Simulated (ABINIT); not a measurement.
# Beyond one shot: KIO3 (R3)

Wanted: G0W0 and self-consistent gaps of KIO3 (R3), with the cost of the cycles.

Program: ABINIT 10.8.3. Level of theory: PBEsol and many-body steps on it, plane waves. Results are calculated unless marked as measured.

This is a report of a sequence of runs, with most program output left out.

## (1) The starting structure

Symmetry: R3, No. 146, trigonal system. Conventional cell: a = 6.310 Å, b = 6.310 Å, c = 8.037 Å, α = 90.00°, β = 90.00°, γ = 120.00°. K has 12 O at 2.99 to 3.54 Å nearest. I has 3 O at 1.84 Å nearest. Nearest to O lie 2 I at 1.84 to 2.72 Å and 4 K at 2.99 to 3.54 Å. Farther neighbours and most contacts between anions are not listed.

The cell and positions are those that the Materials Project relaxed with its own functionals (PBE, PBE+U or r2SCAN), kept fixed. Spin-orbit coupling is left out unless a step names it.

## (2) Empty states on the mesh, 2×2×2 mesh, 84 bands

This step: ABINIT 10.8.3; DFT, PBEsol, plane waves, norm-conserving pseudopotentials.

The sums over transitions need many empty states on a uniform mesh; this step solves for them.

The input, run.abi:

```
acell 3*1.0 Angstrom
rprim 
  3.155098949409 1.821597227778 2.678999402088
  -3.155098949409 1.821597227778 2.678999402088
  0.000000000000 -3.643194455506 2.678999402123
ntypat 3
znucl 19 53 8
natom 5
typat 1 2 3 3 3
xred 
  0.505789000000 0.505789000000 0.505789000000
  0.004742000000 0.004742000000 0.004742000000
  0.599984000000 0.035378000000 0.057337000000
  0.035378000000 0.057337000000 0.599984000000
  0.057337000000 0.599984000000 0.035378000000
pp_dirpath "pseudos"
pseudos "K.upf, I.upf, O.upf"
ecut 36
ngkpt 2 2 2
nshiftk 1
shiftk 0 0 0
kptopt 1
chksymbreak 0
iscf -2
irdden 1
istwfk *1
nband 84
nbdbuf 6
tolwfr 1e-09
nstep 60
prtvol 0
indata_prefix "in"
outdata_prefix "out"
tmpdata_prefix "tmp"
```

Run with:

```console
$ OMP_NUM_THREADS=1 mpirun -n 4 abinit run.abi > log
```

Elapsed: 20 s, on 4 MPI ranks of Arm Neoverse V1, shared host; peak memory 0.33 GiB.

This step gave:

```
gap                                                           : 2.457 eV
k of the valence top                                          : 0.5, 0.5, 0.5
k of the conduction bottom                                    : 0.5, 0.5, 0.5
least direct gap                                              : 2.457 eV
k points computed                                             : 4
lowest point of the top converged band, above the valence top : 38.83 eV
```

On this mesh the gap is 2.457 eV.

The density comes from a self-consistent run that is not shown.

## (3) Screening, 2×2×2 mesh, 78 bands, screening to 106.1 eV

The RPA dielectric matrix is built and inverted for each q.

This step: RPA screening on PBEsol, plane waves, norm-conserving pseudopotentials.

Edit run.abi of step 2 so:

```diff
@@ -23,10 +23,11 @@
 chksymbreak 0
-iscf -2
-irdden 1
 istwfk *1
-nband 84
-nbdbuf 6
-tolwfr 1e-09
-nstep 60
-prtvol 0
+occopt 1
+irdwfk 1
+optdriver 3
+nband 78
+ecuteps 3.9
+inclvkb 2
+awtr 1
+symchi 1
 indata_prefix "in"
```

Wall time 11 s (4 MPI ranks); peak memory 0.71 GiB.

Numbers from this step:

```
ε∞ with local fields, on this mesh, along the program's q direction : 4.286
the same without local fields                                       : 5.071
plasma frequency                                                    : 22.53 eV
plane waves in the screening matrix                                 : 251
```

Local fields lower ε∞ by 15 %. On a Γ-centred mesh this coarse the value itself is usually too large, while a short band sum pulls it down.

## (4) G0W0

The self-energy is evaluated for the states that the input lists, and the levels follow from it, in one-shot runs by the linearised quasiparticle equation.

This step: G0W0 on PBEsol, plane waves, norm-conserving pseudopotentials.

Edit run.abi of step 3 so:

```diff
@@ -26,8 +26,17 @@
 irdwfk 1
-optdriver 3
+optdriver 4
 nband 78
+gwcalctyp 0
+ecutsigx 36
+symsigma 1
+nkptgw 2
+kptgw 
+  0.5000000000 0.5000000000 0.5000000000
+  0.0000000000 0.0000000000 0.0000000000
+bdgw 
+  16 19
+  15 20
 ecuteps 3.9
-inclvkb 2
-awtr 1
-symchi 1
+irdscr 1
+ppmodel 1
 indata_prefix "in"
```

It took 6.1 s on 4 MPI ranks; peak memory 0.55 GiB.

This step gave:

* G0W0 gap on the points computed: 4.195 eV
* starting gap on the mesh: 2.457 eV
* k of the valence top: 0.5, 0.5, 0.5
* k of the conduction bottom: 0.5, 0.5, 0.5
* Z at the valence top: 0.786
* Z at the conduction bottom: 0.811
* least direct G0W0 gap on the computed points: 4.195 eV

The gap on the mesh goes from 2.46 eV to 4.20 eV, a correction of +1.74 eV.

## (5) evGW0, cycle 1

This step: evGW0 on PBEsol, plane waves, norm-conserving pseudopotentials.

Edit run.abi of step 4 so:

```diff
@@ -28,12 +28,16 @@
 nband 78
-gwcalctyp 0
+gwcalctyp 10
 ecutsigx 36
 symsigma 1
-nkptgw 2
+nkptgw 4
 kptgw 
+  0.0000000000 0.0000000000 0.0000000000
+  0.5000000000 0.0000000000 0.0000000000
+  0.5000000000 0.5000000000 0.0000000000
   0.5000000000 0.5000000000 0.5000000000
-  0.0000000000 0.0000000000 0.0000000000
 bdgw 
-  16 19
-  15 20
+  9 21
+  9 21
+  9 21
+  9 21
 ecuteps 3.9
```

Elapsed: 26 s, on 4 MPI ranks; peak memory 0.91 GiB; 1.7 min of CPU time.

Numbers from this step:

```yaml
quasiparticle_gap_on_the_mesh: 4.612 eV
gap_of_the_density_functional_on_the_mesh: 2.457 eV
k_of_the_valence_top: 0.5, 0.5, 0.5
k_of_the_conduction_bottom: 0.5, 0.5, 0.5
z_at_the_valence_top: 0.786
z_at_the_conduction_bottom: 0.811
least_direct_quasiparticle_gap_on_the_computed_points: 4.612 eV
```

Against G0W0 in ABINIT (2×2×2 mesh, 78 bands, screening to 106.1 eV, Godby-Needs plasmon pole), the gap moves by +0.417 eV. This first cycle still uses the starting levels; it takes the full correction, at all points of the mesh, and its linearised value is 4.195 eV.

## (6) evGW0, cycle 2

The corrected levels of the last cycle go back in.

Edit run.abi of step 5 so:

```diff
@@ -45,2 +45,3 @@
 ppmodel 1
+irdqps 1
 indata_prefix "in"
```

The job ended after 26 s (4 MPI ranks; peak memory 0.91 GiB; 1.7 min of CPU time).

Numbers from this step:

```yaml
quasiparticle_gap_on_the_mesh: 4.379 eV
gap_of_the_density_functional_on_the_mesh: 2.457 eV
k_of_the_valence_top: 0.5, 0.5, 0.5
k_of_the_conduction_bottom: 0.5, 0.5, 0.5
least_direct_quasiparticle_gap_on_the_computed_points: 4.379 eV
```

Against the cycle before, the gap moves by −0.233 eV.

## (7) evGW0, cycle 3

run.abi is that of step 6.

Run time: 27 s. Hardware: 4 MPI ranks; peak memory 0.91 GiB.

This step gave:

```
quasiparticle gap on the mesh                         : 4.403 eV
gap of the density functional on the mesh             : 2.457 eV
k of the valence top                                  : 0.5, 0.5, 0.5
k of the conduction bottom                            : 0.5, 0.5, 0.5
least direct quasiparticle gap on the computed points : 4.403 eV
```

Against the cycle before, the gap moves by +0.024 eV.

## (8) evGW0, cycle 4

run.abi is that of step 7.

The job ended after 26 s (4 MPI ranks; peak memory 0.91 GiB).

Numbers from this step:

* quasiparticle gap on the mesh: 4.401 eV
* gap of the density functional on the mesh: 2.457 eV
* k of the valence top: 0.5, 0.5, 0.5
* k of the conduction bottom: 0.5, 0.5, 0.5
* least direct quasiparticle gap on the computed points: 4.401 eV

Against the cycle before, the gap moves by −0.002 eV.

## (9) Screening, 2×2×2 mesh, 78 bands, screening to 106.1 eV

This step: RPA screening on PBEsol, plane waves, norm-conserving pseudopotentials.

Edit run.abi of step 8 so:

```diff
@@ -26,22 +26,13 @@
 irdwfk 1
-optdriver 4
+optdriver 3
 nband 78
+ecuteps 3.9
+inclvkb 2
+awtr 1
+symchi 1
 gwcalctyp 10
-ecutsigx 36
-symsigma 1
-nkptgw 4
-kptgw 
-  0.0000000000 0.0000000000 0.0000000000
-  0.5000000000 0.0000000000 0.0000000000
-  0.5000000000 0.5000000000 0.0000000000
-  0.5000000000 0.5000000000 0.5000000000
-bdgw 
-  9 21
-  9 21
-  9 21
-  9 21
-ecuteps 3.9
-irdscr 1
-ppmodel 1
-irdqps 1
+mbpt_sciss 1.933 eV
+nqptdm 1
+qptdm 
+  0 0 0
 indata_prefix "in"
```

The job ended after 8.1 s (4 MPI ranks; peak memory 0.67 GiB).

This step gave:

| Property | Result |
| --- | --- |
| ε∞ with local fields, on this mesh, along the program's q direction | 3.529 |
| the same without local fields | 4.048 |
| plasma frequency | 22.53 eV |
| plane waves in the screening matrix | 251 |

This screening uses the functional's bands under a rigid shift, the mean opening of the cycle before.

## (10) Screening, 2×2×2 mesh, 78 bands, screening to 106.1 eV

This step: RPA screening on PBEsol from quasiparticle energies, plane waves, norm-conserving pseudopotentials.

Edit run.abi of step 9 so:

```diff
@@ -32,7 +32,9 @@
 symchi 1
+irdqps 1
 gwcalctyp 10
-mbpt_sciss 1.933 eV
-nqptdm 1
+nqptdm 3
 qptdm 
-  0 0 0
+  0.5000000000 0.0000000000 0.0000000000
+  0.5000000000 0.5000000000 0.0000000000
+  0.5000000000 0.5000000000 0.5000000000
 indata_prefix "in"
```

The input, mrgscr.stdin:

```
2
merged
q0_SCR
out_SCR
1
```

Run with:

```console
$ OMP_NUM_THREADS=1 mpirun -n 4 abinit run.abi > log; mrgscr < mrgscr.stdin
```

Run time: 5.8 s. Hardware: 4 MPI ranks; peak memory 0.47 GiB.

This step gave:

| Quantity | Value |
| --- | --- |
| plasma frequency | 22.53 eV |
| plane waves in the screening matrix | 251 |

This screening reads the quasiparticle levels of the cycle before.

## (11) evGW, cycle 1

This step: evGW on PBEsol, plane waves, norm-conserving pseudopotentials.

Edit run.abi of step 10 so:

```diff
@@ -26,12 +26,10 @@
 irdwfk 1
-optdriver 3
+optdriver 4
 nband 78
-ecuteps 3.9
-inclvkb 2
-awtr 1
-symchi 1
-irdqps 1
 gwcalctyp 10
-nqptdm 3
-qptdm 
+ecutsigx 36
+symsigma 1
+nkptgw 4
+kptgw 
+  0.0000000000 0.0000000000 0.0000000000
   0.5000000000 0.0000000000 0.0000000000
@@ -39,2 +37,11 @@
   0.5000000000 0.5000000000 0.5000000000
+bdgw 
+  9 21
+  9 21
+  9 21
+  9 21
+ecuteps 3.9
+irdscr 1
+ppmodel 1
+irdqps 1
 indata_prefix "in"
```

Run with:

```console
$ OMP_NUM_THREADS=1 mpirun -n 4 abinit run.abi > log
```

Run time: 26 s. Hardware: 4 MPI ranks; peak memory 0.91 GiB.

This step gave:

- quasiparticle gap on the mesh: 4.769 eV
- gap of the density functional on the mesh: 2.457 eV
- k of the valence top: 0.5, 0.5, 0.5
- k of the conduction bottom: 0.5, 0.5, 0.5
- least direct quasiparticle gap on the computed points: 4.769 eV

Against G0W0 in ABINIT (2×2×2 mesh, 78 bands, screening to 106.1 eV, Godby-Needs plasmon pole), the gap moves by +0.574 eV.

## (12) Screening, 2×2×2 mesh, 78 bands, screening to 106.1 eV

This step: RPA screening on PBEsol, plane waves, norm-conserving pseudopotentials.

Edit run.abi of step 11 so:

```diff
@@ -26,22 +26,13 @@
 irdwfk 1
-optdriver 4
+optdriver 3
 nband 78
+ecuteps 3.9
+inclvkb 2
+awtr 1
+symchi 1
 gwcalctyp 10
-ecutsigx 36
-symsigma 1
-nkptgw 4
-kptgw 
-  0.0000000000 0.0000000000 0.0000000000
-  0.5000000000 0.0000000000 0.0000000000
-  0.5000000000 0.5000000000 0.0000000000
-  0.5000000000 0.5000000000 0.5000000000
-bdgw 
-  9 21
-  9 21
-  9 21
-  9 21
-ecuteps 3.9
-irdscr 1
-ppmodel 1
-irdqps 1
+mbpt_sciss 2.360 eV
+nqptdm 1
+qptdm 
+  0 0 0
 indata_prefix "in"
```

Run time: 8.1 s. Hardware: 4 MPI ranks; peak memory 0.67 GiB.

Numbers from this step:

| Property | Result |
| --- | --- |
| ε∞ with local fields, on this mesh, along the program's q direction | 3.413 |
| the same without local fields | 3.897 |
| plasma frequency | 22.53 eV |
| plane waves in the screening matrix | 251 |

This screening uses the functional's bands under a rigid shift, the mean opening of the cycle before.

## (13) Screening, 2×2×2 mesh, 78 bands, screening to 106.1 eV

This step: RPA screening on PBEsol from quasiparticle energies, plane waves, norm-conserving pseudopotentials.

Edit run.abi of step 12 so:

```diff
@@ -32,7 +32,9 @@
 symchi 1
+irdqps 1
 gwcalctyp 10
-mbpt_sciss 2.360 eV
-nqptdm 1
+nqptdm 3
 qptdm 
-  0 0 0
+  0.5000000000 0.0000000000 0.0000000000
+  0.5000000000 0.5000000000 0.0000000000
+  0.5000000000 0.5000000000 0.5000000000
 indata_prefix "in"
```

mrgscr.stdin is that of step 10.

Run with:

```console
$ OMP_NUM_THREADS=1 mpirun -n 4 abinit run.abi > log; mrgscr < mrgscr.stdin
```

Elapsed: 5.7 s, on 4 MPI ranks; peak memory 0.47 GiB; 23 s of CPU time.

Numbers from this step:

```yaml
plasma_frequency: 22.53 eV
plane_waves_in_the_screening_matrix: 251
```

This screening reads the quasiparticle levels of the cycle before.

## (14) evGW, cycle 2

This step: evGW on PBEsol, plane waves, norm-conserving pseudopotentials.

Edit run.abi of step 13 so:

```diff
@@ -26,12 +26,10 @@
 irdwfk 1
-optdriver 3
+optdriver 4
 nband 78
-ecuteps 3.9
-inclvkb 2
-awtr 1
-symchi 1
-irdqps 1
 gwcalctyp 10
-nqptdm 3
-qptdm 
+ecutsigx 36
+symsigma 1
+nkptgw 4
+kptgw 
+  0.0000000000 0.0000000000 0.0000000000
   0.5000000000 0.0000000000 0.0000000000
@@ -39,2 +37,11 @@
   0.5000000000 0.5000000000 0.5000000000
+bdgw 
+  9 21
+  9 21
+  9 21
+  9 21
+ecuteps 3.9
+irdscr 1
+ppmodel 1
+irdqps 1
 indata_prefix "in"
```

Run with:

```console
$ OMP_NUM_THREADS=1 mpirun -n 4 abinit run.abi > log
```

Elapsed: 26 s, on 4 MPI ranks; peak memory 0.91 GiB; 1.7 min of CPU time.

Numbers from this step:

| Quantity | Value |
| --- | --- |
| quasiparticle gap on the mesh | 4.813 eV |
| gap of the density functional on the mesh | 2.457 eV |
| k of the valence top | 0.5, 0.5, 0.5 |
| k of the conduction bottom | 0.5, 0.5, 0.5 |
| least direct quasiparticle gap on the computed points | 4.813 eV |

Against the cycle before, the gap moves by +0.044 eV.

## (15) Screening, 2×2×2 mesh, 78 bands, screening to 106.1 eV

This step: RPA screening on PBEsol, plane waves, norm-conserving pseudopotentials.

Edit run.abi of step 14 so:

```diff
@@ -26,22 +26,13 @@
 irdwfk 1
-optdriver 4
+optdriver 3
 nband 78
+ecuteps 3.9
+inclvkb 2
+awtr 1
+symchi 1
 gwcalctyp 10
-ecutsigx 36
-symsigma 1
-nkptgw 4
-kptgw 
-  0.0000000000 0.0000000000 0.0000000000
-  0.5000000000 0.0000000000 0.0000000000
-  0.5000000000 0.5000000000 0.0000000000
-  0.5000000000 0.5000000000 0.5000000000
-bdgw 
-  9 21
-  9 21
-  9 21
-  9 21
-ecuteps 3.9
-irdscr 1
-ppmodel 1
-irdqps 1
+mbpt_sciss 2.413 eV
+nqptdm 1
+qptdm 
+  0 0 0
 indata_prefix "in"
```

Elapsed: 8.1 s, on 4 MPI ranks; peak memory 0.67 GiB; 32 s of CPU time.

This step gave:

```
ε∞ with local fields, on this mesh, along the program's q direction : 3.4
the same without local fields                                       : 3.879
plasma frequency                                                    : 22.53 eV
plane waves in the screening matrix                                 : 251
```

This screening uses the functional's bands under a rigid shift, the mean opening of the cycle before.

## (16) Screening, 2×2×2 mesh, 78 bands, screening to 106.1 eV

This step: RPA screening on PBEsol from quasiparticle energies, plane waves, norm-conserving pseudopotentials.

Edit run.abi of step 15 so:

```diff
@@ -32,7 +32,9 @@
 symchi 1
+irdqps 1
 gwcalctyp 10
-mbpt_sciss 2.413 eV
-nqptdm 1
+nqptdm 3
 qptdm 
-  0 0 0
+  0.5000000000 0.0000000000 0.0000000000
+  0.5000000000 0.5000000000 0.0000000000
+  0.5000000000 0.5000000000 0.5000000000
 indata_prefix "in"
```

mrgscr.stdin is that of step 13.

Run with:

```console
$ OMP_NUM_THREADS=1 mpirun -n 4 abinit run.abi > log; mrgscr < mrgscr.stdin
```

The job ended after 5.8 s (4 MPI ranks; peak memory 0.47 GiB; 23 s of CPU time).

Numbers from this step:

| Item | Value |
| --- | --- |
| plasma frequency | 22.53 eV |
| plane waves in the screening matrix | 251 |

This screening reads the quasiparticle levels of the cycle before.

## (17) evGW, cycle 3

This step: evGW on PBEsol, plane waves, norm-conserving pseudopotentials.

Edit run.abi of step 16 so:

```diff
@@ -26,12 +26,10 @@
 irdwfk 1
-optdriver 3
+optdriver 4
 nband 78
-ecuteps 3.9
-inclvkb 2
-awtr 1
-symchi 1
-irdqps 1
 gwcalctyp 10
-nqptdm 3
-qptdm 
+ecutsigx 36
+symsigma 1
+nkptgw 4
+kptgw 
+  0.0000000000 0.0000000000 0.0000000000
   0.5000000000 0.0000000000 0.0000000000
@@ -39,2 +37,11 @@
   0.5000000000 0.5000000000 0.5000000000
+bdgw 
+  9 21
+  9 21
+  9 21
+  9 21
+ecuteps 3.9
+irdscr 1
+ppmodel 1
+irdqps 1
 indata_prefix "in"
```

Run with:

```console
$ OMP_NUM_THREADS=1 mpirun -n 4 abinit run.abi > log
```

Elapsed: 26 s, on 4 MPI ranks; peak memory 0.91 GiB.

Numbers from this step:

```
quasiparticle gap on the mesh                         : 4.819 eV
gap of the density functional on the mesh             : 2.457 eV
k of the valence top                                  : 0.5, 0.5, 0.5
k of the conduction bottom                            : 0.5, 0.5, 0.5
least direct quasiparticle gap on the computed points : 4.819 eV
```

Against the cycle before, the gap moves by +0.006 eV.

## (18) The runs together

Times are wall times on 4 MPI ranks of Arm Neoverse V1, shared host, good to a factor of about two. A run's time includes the screening step that it read.

| run | mesh | bands | screening cutoff (eV) | DFT gap (eV) | gap on the mesh (eV) | direct (eV) | ε∞ used | time |
| --- | --- | --- | --- | --- | --- | --- | --- | --- |
| G0W0 | 2×2×2 | 78 | 106.1 | 2.457 | 4.195 | 4.195 | 4.29 | 17 s |
| evGW0, cycle 1 | 2×2×2 | 78 | 106.1 | 2.457 | 4.612 | 4.612 | 4.29 | 37 s |
| evGW0, cycle 2 | 2×2×2 | 78 | 106.1 | 2.457 | 4.379 | 4.379 | 4.29 | 37 s |
| evGW0, cycle 3 | 2×2×2 | 78 | 106.1 | 2.457 | 4.403 | 4.403 | 4.29 | 38 s |
| evGW0, cycle 4 | 2×2×2 | 78 | 106.1 | 2.457 | 4.401 | 4.401 | 4.29 | 37 s |
| evGW, cycle 1 | 2×2×2 | 78 | 106.1 | 2.457 | 4.769 | 4.769 | 3.53 | 40 s |
| evGW, cycle 2 | 2×2×2 | 78 | 106.1 | 2.457 | 4.813 | 4.813 | 3.41 | 40 s |
| evGW, cycle 3 | 2×2×2 | 78 | 106.1 | 2.457 | 4.819 | 4.819 | 3.40 | 40 s |

## (19) Results

```
G0W0           : 4.195 eV
evGW0, cycle 1 : 4.612 eV
evGW0, cycle 2 : 4.379 eV
evGW0, cycle 3 : 4.403 eV
evGW0, cycle 4 : 4.401 eV
evGW, cycle 1  : 4.769 eV
evGW, cycle 2  : 4.813 eV
evGW, cycle 3  : 4.819 eV
known limits   : not at the basis limit; no spin-orbit coupling; coarse k mesh
```

**Reading.** Only the bands that the input lists are updated; the others, empty or deep, keep the functional's energies or take a rigid shift. The evGW loop starts from the last levels of evGW0, so its cycles and time come on top of those. evGW0 ends at 4.40 eV, +0.21 eV from G0W0, after 4 cycles that took 1.8 min beside the first screening; the last moved the gap by 0.002 eV. evGW ends at 4.82 eV, +0.62 eV from G0W0, after 3 cycles that took 2 min beside the first screening; the last moved the gap by 0.006 eV. The first cycle of evGW0 takes the full correction, without the factor Z, so it overshoots the one-shot value. Bands and cutoff are finite, so the gap is not at the basis limit. The miss can reach some tenths of an eV and take either sign; the mesh is an error of its own. The 2×2×2 mesh is coarse for this cell, which bears on the long-range parts of exchange and screening. In the updated screening the q = 0 part is built from Kohn-Sham bands under a rigid shift, the other q from the quasiparticle levels. The many-body steps are scalar-relativistic: spin-orbit coupling is not in them.

[Paths, hosts, dates, memory and timing lines, banners, echoed tables and standing remarks are left out of the program output.]

[Logs are printed without paths, hosts, clocks, repeated set-up lines and the standing remarks that a program may print on its own settings, such as how far it seeks lower states.]

[Runs of the session that timed out or met a known fault of the program may be left out.]

[Hosts, paths, dates, database ids (printed as entryN), source tags and the programs' standing remarks are cut or masked in the printed files.]

[G0W0 gaps are taken among the corrected bands and points alone; a level outside them can change the order at an edge.]

[Where the unnamed code stands beside ABINIT at settings called matched, ABINIT's density can come from a denser mesh and the files from another edition; pairs whose starting gaps differed by over 0.03 eV were left out, so agreement reads better than it is.]
